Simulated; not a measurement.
# Lattice dynamics of CeMg (Pm-3m), part 2 of 3

How does CeMg (Pm-3m) vibrate, and is this structure a minimum?

DFT PBEsol, scalar-relativistic, plane waves, PAW.

So far. Step 3 (Bringing the structure to rest): Little changed from the start: no atom moved by 0.005 Å and no cell edge by 0.1 %. The relaxed cell has a = 3.761 Å (conventional setting).

## Step 4: Tight relaxation

Phonons need a cell at rest on their own settings, so the relaxation is repeated with tight tolerances on forces and stress on the k mesh and occupations of the first response run.

File input.yaml:

```yaml
crystal:
  lattice:
    - [3.7608799769, 0.0, 0.0]
    - [0.0, 3.7608799769, 0.0]
    - [0.0, 0.0, 3.7608799769]
  atoms:
    - { symbol: Ce, position: [0.5, 0.5, 0.5] }
    - { symbol: Mg, position: [0.0, 0.0, 0.0] }
kpoints:
  mp_grid: { grid: [12, 12, 12] }
hamiltonian:
  xc: pbesol
scf:
  occupations: { method: methfessel_paxton, width: 0.2 }
output:
  forces: true
  stress: true
  eigenvalues: true
relax:
  adjacent_minimum: "off"
  f_tol: 0.001
  max_steps: 60
  cell: { stress_tol: 0.01 }
```

Launch:

```sh
$ dft run input.yaml --threads 4 --pin off --max-ram 14336MiB --backend cpu --events-out ev --progress --plain --runs-dir out
```

Numbers of over 12 decimals in the logs are rounded to 6 here.

Log:

```text
[...]
Crystal: 2 atoms, lattice volume = 53.195 Å³
Basis set: ecut = 420 eV, 1021 PW (Γ), exchange–correlation on 54×54×54 points (8 copies of the dense FFT grid, shifted against one another)
Bands: 21, of which v1, the nominal top of the filled ones, is band 11 counted from 1 (10 counted from 0)
Symmetry: 48 space group operations
[...]
k-points: 84 of 1728
[...]
k-point 83: bands = [... 7 lower, -7.3231, 8.5725, 8.5725, 8.5725, 10.0038, 10.5753, 10.5753, 10.5753, ... 6 higher]
--- Relaxed structure (3 steps of the walk, 3 accepted, 1 SCFs on fresh bases) ---
[...]
cell:  # Å, volume = 52.8184 Å³
    - [3.751990, 0, 0]
    - [0, 3.751990, 0.0]
    - [0, 0.0, 3.751990]
  atoms:
    - { symbol: Ce, position: [0.500000, 0.500000, 0.500000] }
    - { symbol: Mg, position: [0, 0, 0] }
[key lines of the parts left out:]
SCF converged after 7 iterations
Free energy (F): -8396.499320 eV
Fermi energy:    10.335404 eV
P = ⅓ Tr σ = 0.0004 GPa (0.004 kbar)
```

It took 5 s on 4 threads of Intel Xeon Platinum 8488C (Sapphire Rapids), shared host; peak memory 0.43 GiB.

Relaxation path:

```csv
step,energy less that of the first step (eV),largest force component (eV/Å),pressure (GPa),volume (Å³)
1,0.0000,0.0000,-0.28,53.19
2,-0.0004,0.0000,-0.02,52.84
3,-0.0004,0.0000,0.00,52.82
4*,-0.0003,0.0000,0.00,52.82
```

Relaxation steps marked * repeat the geometry before them on a plane-wave basis chosen anew for their cell, so energy and pressure can jump there.

Forces are held to the 48 operations that the run works with; a distortion that breaks them can't arise in this run.

```
conventional cell, symmetrised  before  after  change
                         a (Å)   3.761  3.752  -0.2 %
                         b (Å)   3.761  3.752  -0.2 %
                         c (Å)   3.761  3.752  -0.2 %
              volume (Å³/atom)   26.60  26.41  -0.7 %
```

Final coordinates:

```
Ce Mg
1.0
     3.75199    0.00000    0.00000
     0.00000    3.75199    0.00000
     0.00000    0.00000    3.75199
Ce Mg
1 1
Direct
  0.50000 0.50000 0.50000
  0.00000 0.00000 0.00000
```

Numbers from this step:

| Property | Result |
| --- | --- |
| pressure | 3.93e-4 GPa |
| volume per atom | 26.41 Å³ |

The forces vanish by symmetry and the pressure is 0.000 GPa, within the tolerances set. The cell now holds 26.41 Å³/atom.

## Step 5: Zone-centre response

The zone centre comes first: it holds the modes that light can see, as far as symmetry allows. No field response is asked, since the mesh shows no gap.

input.yaml, the sections that differ from step 4:

```yaml
crystal:
  lattice:
    - [3.7519898605, 0.0, 0.0]
    - [0.0, 3.7519898605, 0.0]
    - [0.0, 0.0, 3.7519898605]
  atoms:
    - { symbol: Ce, position: [0.5, 0.5, 0.5] }
    - { symbol: Mg, position: [0.0, 0.0, 0.0] }
output:
  eigenvalues: true
phonons:
  method: dfpt
# kpoints, hamiltonian, scf: as in step 4
# relax: removed
```

Log:

```text
[...]
Crystal: 2 atoms, lattice volume = 52.818 Å³
Basis set: ecut = 420 eV, 1021 PW (Γ), exchange–correlation on 54×54×54 points (8 copies of the dense FFT grid, shifted against one another)
Bands: 21, of which v1, the nominal top of the filled ones, is band 11 counted from 1 (10 counted from 0)
Symmetry: 48 space group operations
k-points: 196 of 1728 (irreducible under 8 space group operations, time reversal used)
[...]
SCF iter   1: F=—  HF=-8400.737620 eV  |F-HF|=—  |Δ(HF+E_count)|=         —  Δρ=1.86e-1  dr2=1.28e1  ethr=3.10e-3  ⟨swp⟩=5.1  Hψ=17320  notcnv=0
[...]
SCF iter  16: F=-8396.499320 eV  HF=-8396.499320 eV  |F-HF|=3.64e-12  |Δ(HF+E_count)|=  3.27e-11  S|Δr|=    0.00e0  Δρ=1.24e-7  dr2=2.62e-12  ethr=1.00e-12  ⟨swp⟩=5.7  Hψ=19964  notcnv=0
SCF 1 converged in 16 iterations: F = -8396.499320 eV  dr2 = 2.62e-12
[...]
DFPT response loops at Γ: preconditioner auto → Kerker (q_TF=auto, 2.358 Å⁻¹) (partly filled bands, converged f_vac=0.003); β = 1.00, the filter's whole step (`scf.mixing.beta` (0.50) is not read by the response loops under this deck's `scf.mixing.preconditioner`; to damp them name `kerker` or `kerker_dos`, under which they read `scf.mixing.beta`, and type it under 1.00, their step now; both keys bind the ground state too); Broyden in place of MSR1
SCF converged after 16 iterations
[...]
Free energy (F): -8396.499320 eV
[...]
Internal energy: -8396.574053 eV  (E = F + TS)
E sigma→0 (E₀):  -8396.518003 eV
Entropy (-TS):   0.074733 eV (37.367 meV/atom)
Fermi energy:    10.335404 eV
[...]
--- Band table (eV; the first three rows and the last of 196) ---
  k-point 0: bands = [... 7 lower, -6.8516, 5.2708, 9.5350, 9.5350, 10.5454, 10.5454, 10.5454, 10.5703, ... 6 higher]
  k-point 1: bands = [... 7 lower, -6.8474, 5.3828, 9.5733, 9.6084, 10.5436, 10.5489, 10.5489, 10.5505, ... 6 higher]
  k-point 2: bands = [... 7 lower, -6.8358, 5.7004, 9.6829, 9.7762, 10.4881, 10.5374, 10.5563, 10.5563, ... 6 higher]
  k-point 195: bands = [... 7 lower, -7.3231, 8.5725, 8.5725, 8.5725, 10.0038, 10.5753, 10.5753, 10.5753, ... 6 higher]
--- Phonons (Γ-DFPT): 2 representative perturbations + reference, on 196 of 1728 k-points (Σ response iterations 7) ---
  k mesh reduced under 8 symmetry operations, with k and −k counted as one. Each operation leaves every solved perturbation unchanged. A smaller set is not used because it would not reduce the number of displacements times k-points to solve
  ASR residual: 1.506e-4 → 0.000e0 eV/Å²; symmetrization residual: 6.978e-7 eV/Å²
  ASR residual per site (eV/Å²): 6.44e-6 1.51e-4
  Γ frequencies (cm⁻¹): 0.00 0.00 0.00 227.33 227.33 227.33
  non-analytic LO–TO correction: not included (Born effective charges unavailable; polar crystals: no LO–TO splitting at Γ)
```

Elapsed: 14 s, on 4 threads; peak memory 0.89 GiB.

The column dr2 measures how far the density is from self-consistency, as an energy; F and HF (Harris–Foulkes) agree once it is small.

Numbers from this step:

```
sum-rule residual before enforcement                    : 1.51e-4 eV/Å²
point group                                             : m-3m
highest optical mode at the zone centre (no LO-TO term) : 227.3 cm⁻¹
lowest optical zone-centre mode                         : 227.3 cm⁻¹
```

Patterns of degenerate modes are one choice out of their space. Modes at Γ, with each element's share of the kinetic energy:

```
mode  frequency (cm⁻¹)  symmetry  Ce %  Mg %
   1               0.0  acoustic    85    15
   2               0.0  acoustic    85    15
   3               0.0  acoustic    85    15
   4             227.3       T1u    15    85
   5             227.3       T1u    15    85
   6             227.3       T1u    15    85
```

Displacements in mode 5 (227.3 cm⁻¹), the largest set to 1:
```
Ce1  0.00  0.00 -0.17
Mg2  0.00  0.00  1.00
```

Before it was imposed, the acoustic sum rule was missed by 1.5e-4 eV/Å². Small misses are needed for a sound result but don't prove that mesh and cutoff are converged. The lowest optical mode is real, 227 cm⁻¹.

## Step 6: The dispersion

Stability and thermal properties need the whole zone. Linear response on a 4×4×4 q mesh gives force constants as far as a supercell of that size would.

Edit input.yaml of step 5 so:

```diff
@@ -18 +18,8 @@
   method: dfpt
+  qmesh: [4, 4, 4]
+  temperatures: { t_max: 1000, t_step: 50 }
+  qpath:
+    path:
+      - [[0.0, 0.0, 0.0], [0.0, 0.5, 0.0], [0.5, 0.5, 0.0], [0.0, 0.0, 0.0], [0.5, 0.5, 0.5], [0.0, 0.5, 0.0]]
+      - [[0.5, 0.5, 0.5], [0.5, 0.5, 0.0]]
+    npoints: 10
```

Log:

```text
[...]
Crystal: 2 atoms, lattice volume = 52.818 Å³
Basis set: ecut = 420 eV, 1021 PW (Γ), exchange–correlation on 54×54×54 points (8 copies of the dense FFT grid, shifted against one another)
Bands: 21, of which v1, the nominal top of the filled ones, is band 11 counted from 1 (10 counted from 0)
Symmetry: 48 space group operations
k-points: 84 of 1728
[...]
SCF iter   1: F=—  HF=-8400.737583 eV  |F-HF|=—  |Δ(HF+E_count)|=         —  Δρ=1.86e-1  dr2=1.28e1  ethr=3.10e-3  ⟨swp⟩=5.1  Hψ=7463  notcnv=0
[...]
SCF iter  16: F=-8396.499320 eV  HF=-8396.499320 eV  |F-HF|=7.28e-12  |Δ(HF+E_count)|=  9.09e-12  S|Δr|=    0.00e0  Δρ=1.06e-7  dr2=2.13e-12  ethr=1.00e-12  ⟨swp⟩=5.9  Hψ=8596  notcnv=0
SCF 1 converged in 16 iterations: F = -8396.499320 eV  dr2 = 2.13e-12
[...]
SCF iter   1: F=—  HF=-8396.499319 eV  |F-HF|=—  |Δ(HF+E_count)|=         —  Δρ=1.46e-6  dr2=4.85e-10  ethr=4.74e-8  ⟨swp⟩=3.1  Hψ=12750  notcnv=0
eigensolver tolerance schedule: the retry pair's looser diagonalisation over-reported the residual by 21497.33 of it (diagonalisation noise at 0.49 of the residual, at the tolerance the schedule requests for it); recorded, not acted on — ethr = c·dr2/N_el stays at c = 1.0e-1
[...]
SCF iter   2: F=—  HF=-8396.499320 eV  |F-HF|=—  |Δ(HF+E_count)|=   1.14e-6  S|Δr|=    0.00e0  Δρ=6.22e-7  dr2=7.34e-11  ethr=2.20e-12  ⟨swp⟩=3.6  Hψ=4292  notcnv=0
[...]
SCF iter   5: F=-8396.499320 eV  HF=-8396.499320 eV  |F-HF|=9.09e-12  |Δ(HF+E_count)|=  1.82e-12  S|Δr|=    0.00e0  Δρ=1.69e-7  dr2=6.21e-12  ethr=1.00e-12  ⟨swp⟩=2.0  Hψ=3172  notcnv=0
SCF 2 converged in 5 iterations: F = -8396.499320 eV  dr2 = 6.21e-12
phonons: the bands overlap, so this run is a metal and interpolates without the dipole-dipole term. If the crystal is really an insulator or semiconductor, its LO-TO splitting is missing
NSCF: frozen V_eff on 84 k-points
[...]
DFPT response loops at q = (0, 0, 0) (fractional): preconditioner auto → Kerker (q_TF=auto, 2.358 Å⁻¹) (partly filled bands, converged f_vac=0.003); β = 1.00, the filter's whole step (`scf.mixing.beta` (0.50) is not read by the response loops under this deck's `scf.mixing.preconditioner`; to damp them name `kerker` or `kerker_dos`, under which they read `scf.mixing.beta`, and type it under 1.00, their step now; both keys bind the ground state too); Broyden in place of MSR1
[...]
SCF converged after 16 iterations
[...]
Free energy (F): -8396.499320 eV
[...]
Internal energy: -8396.574053 eV  (E = F + TS)
E sigma→0 (E₀):  -8396.518003 eV
Entropy (-TS):   0.074733 eV (37.367 meV/atom)
Fermi energy:    10.335404 eV
[...]
--- Band table (eV; the first three rows and the last of 84) ---
  k-point 0: bands = [... 7 lower, -6.8516, 5.2708, 9.5350, 9.5350, 10.5454, 10.5454, 10.5454, 10.5703, ... 6 higher]
  k-point 1: bands = [... 7 lower, -6.8474, 5.3828, 9.5733, 9.6084, 10.5436, 10.5489, 10.5489, 10.5505, ... 6 higher]
  k-point 2: bands = [... 7 lower, -6.8358, 5.7004, 9.6829, 9.7762, 10.4881, 10.5374, 10.5563, 10.5563, ... 6 higher]
  k-point 83: bands = [... 7 lower, -7.3231, 8.5725, 8.5725, 8.5725, 10.0038, 10.5753, 10.5753, 10.5753, ... 6 higher]
--- Phonons (Γ-DFPT): 2 representative perturbations + reference (Σ response iterations 7) ---
  ASR residual: 1.295e-4 → 0.000e0 eV/Å²; symmetrization residual: 9.346e-7 eV/Å²
  ASR residual per site (eV/Å²): 2.80e-5 1.29e-4
  Γ frequencies (cm⁻¹): 0.00 0.00 0.00 227.33 227.33 227.33
--- Phonons (arbitrary-q DFPT): 10 irreducible q on the 4×4×4 mesh ---
  q = [0.0000, 0.0000, 0.0000] (star 1, of the zone-centre solve; hermiticity 4.75e-7, symmetrization 4.07e-12): -0.00 0.00 0.00 227.33 227.33 227.33
  q = [0.0000, 0.0000, 0.2500] (star 6, 4 solved perturbations in 1848 linear systems a pass and spin channel, the states on 588 of 1728 k-point pairs; hermiticity 2.04e-7, symmetrization 8.08e-13): 58.98 65.59 65.59 215.48 222.92 222.92
[...]
q = [0.0000, 0.2500, -0.5000] (star 12, 6 solved perturbations on 588 of 1728 k-point pairs; hermiticity 1.49e-6, symmetrization 1.74e-13): 60.92 61.12 90.07 216.23 221.71 224.08
[...]
sum rule: each row above includes the acoustic sum rule's correction from the zone centre's row sums; it moved no ω² by more than (1.20 cm⁻¹)²
  mesh force constants: q→R imaginary residual 3.77e-18; ASR residual 1.295e-4 → 0.000e0 eV/Å²; symmetrization residual 3.553e-15 eV/Å²
  interpolated dispersion: 62 rows × 6 modes
  density of states and harmonic sums: on the 16×16×16 q-mesh, interpolated from the force constants of a 4×4×4 supercell (no non-analytic term)
  largest difference from the sums on the solved wave vectors: F 1.68e-3 eV, S 8.50e-6 and C_V 3.98e-6 eV/K
  zero-point energy: 0.054188 eV/cell   skipped modes (ω ≤ 0): 3   left out of the sums: 1.22e-4 of the cell's modes: C_V's classical limit lies that fraction below 3 k_B per atom; for a crystal, a wire or a layer, F and S can be off by more, and a phonons.interpolated_qmesh denser along its periods is the remedy for the sampling
```

Wall time 7.1 min (4 threads); peak memory 2.7 GiB; 26 min of CPU time.

This step gave:

- sum-rule residual before enforcement: 1.29e-4 eV/Å²
- lowest frequency on the path: 0 cm⁻¹
- highest frequency on the path or at a solved wavevector: 231.6 cm⁻¹
- mean frequency: 145.7 cm⁻¹
- Debye temperature (second moment): 306 K
- logarithmic mean frequency: 120.5 cm⁻¹
- lowest mode on the q mesh (acoustic modes at Γ apart): 5.61 cm⁻¹
- zero-point energy per atom: 27.09 meV
- heat capacity at 300 K: 23.70 J/(mol atoms K)
- vibrational entropy at 300 K: 39.25 J/(mol atoms K)
- edges of the widest gap between branches, on path and mesh: 116.8, 198 cm⁻¹

Frequencies (cm⁻¹) solved at each irreducible wavevector; negative means imaginary. Frequencies by wavevector, by row:

```
q in reciprocal lattice units  star  mode 1  mode 2  mode 3  mode 4  mode 5  mode 6
                        0 0 0     1       0       0       0   227.3   227.3   227.3
                     0 0 0.25     6      59    65.6    65.6   215.5   222.9   222.9
                     0 0 -0.5     3    86.1    96.2    96.2     198   217.9   217.9
                  0 0.25 0.25    12    18.6    78.5      89     210   222.2   227.6
                  0 0.25 -0.5    12    60.9    61.1    90.1   216.2   221.7   224.1
                  0 -0.5 -0.5     3     5.6     5.6    86.3   225.7   231.6   231.6
               0.25 0.25 0.25     8    69.8    69.8    74.5   217.6   223.1   223.1
               0.25 0.25 -0.5    12    53.8    70.9    99.1   216.9   220.3   229.1
               0.25 -0.5 -0.5     6    77.3    77.3    94.7   222.8   225.5   225.5
               -0.5 -0.5 -0.5     1   116.8   116.8   116.8   219.3   219.3   219.3
```

[end of part 2 of 3]

[Logs are printed without paths, hosts, clocks, repeated set-up lines and the standing remarks that a program may print on its own settings, such as how far it seeks lower states.]

[Hosts, paths, dates, database ids (printed as entryN), source tags and the programs' standing remarks are cut or masked in the printed files.]
